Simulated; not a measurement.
## AlCo (Pm-3m): energy less the reference against strain, fitted and tested on a withheld row

System: AlCo (Pm-3m), 1 Al and 1 Co in the cell. From the study “AlCo (Pm-3m): modes against uniaxial strain along [001]”.

Method: DFT LDA, scalar-relativistic, plane waves, PAW; PAW set soft_1. Settings shared by all rows: cutoff 420 eV. The runs are without spin polarisation, although Co often carries a moment. The PAW files were made for PBE; the program adapts parts of them to the functional of the run, but their partial waves stay those of PBE, an approximation that was not tested in this session. Only the zone centre was solved, so an instability at another wavevector cannot show here.

Stress is positive in compression; energies are extrapolated to zero smearing, and E0 is that at rest; the edges not held and the atoms are relaxed in each cell; all runs use 16×16×16 k points and Methfessel-Paxton smearing of 0.2 eV.

Computed values, one withheld:

```tsv
strain (%)	energy less the reference (meV/atom)
-4	16.78
-3	9.13
-2	3.91
-1	0.93
0	0.00
1	?
2	2.91
3	6.12
4	10.28
```

**Question.** Choose a law, fit it, and give the withheld energy less the reference (strain = 1 %).

**Law.** Counted from rest, the energy starts with the square of the strain, and a cubic term holds the first anharmonic part. In symbols, E = c2 x² + c3 x³, x in %, with energy less the reference in meV/atom.

**Fit.** Least squares on 7 rows gives c2 = 0.84635 and c3 = -0.051677.

```tsv
strain (%)	computed	fit	computed − fit
-4	16.78	16.849	-0.069
-3	9.13	9.012	0.118
-2	3.91	3.799	0.111
-1	0.93	0.898	0.032
2	2.91	2.972	-0.062
3	6.12	6.222	-0.102
4	10.28	10.234	0.046
```

The cubic term is negative, so stretching costs less than compression of the same size.

**Prediction.** At strain = 1 % the law predicts 0.795 meV/atom. The computed value is 0.79 meV/atom, within one unit of its last digit of the prediction. The row lies between fitted rows, so this is an interpolation. The miss is of the size of the rounding of the printed values.

Wall times in the study that this comes from, which may hold more runs than are used here (LDA, AlCo, 2 atoms, cutoff 420 eV), all on 4 threads of Arm Neoverse V2, shared host:

| run | k-mesh | runs | wall time |
| --- | --- | --- | --- |
| cell relaxation | 14×14×14 | 1 | 3 s |
| cell relaxation | 16×16×16 | 9 | 2.8 to 8.5 s each |
| DFPT phonons | 16×16×16 | 9 | 6.8 to 18 s each |

[Logs are printed without paths, hosts, clocks, repeated set-up lines and the standing remarks that a program may print on its own settings, such as how far it seeks lower states.]

[Hosts, paths, dates, database ids (printed as entryN), source tags and the programs' standing remarks are cut or masked in the printed files.]
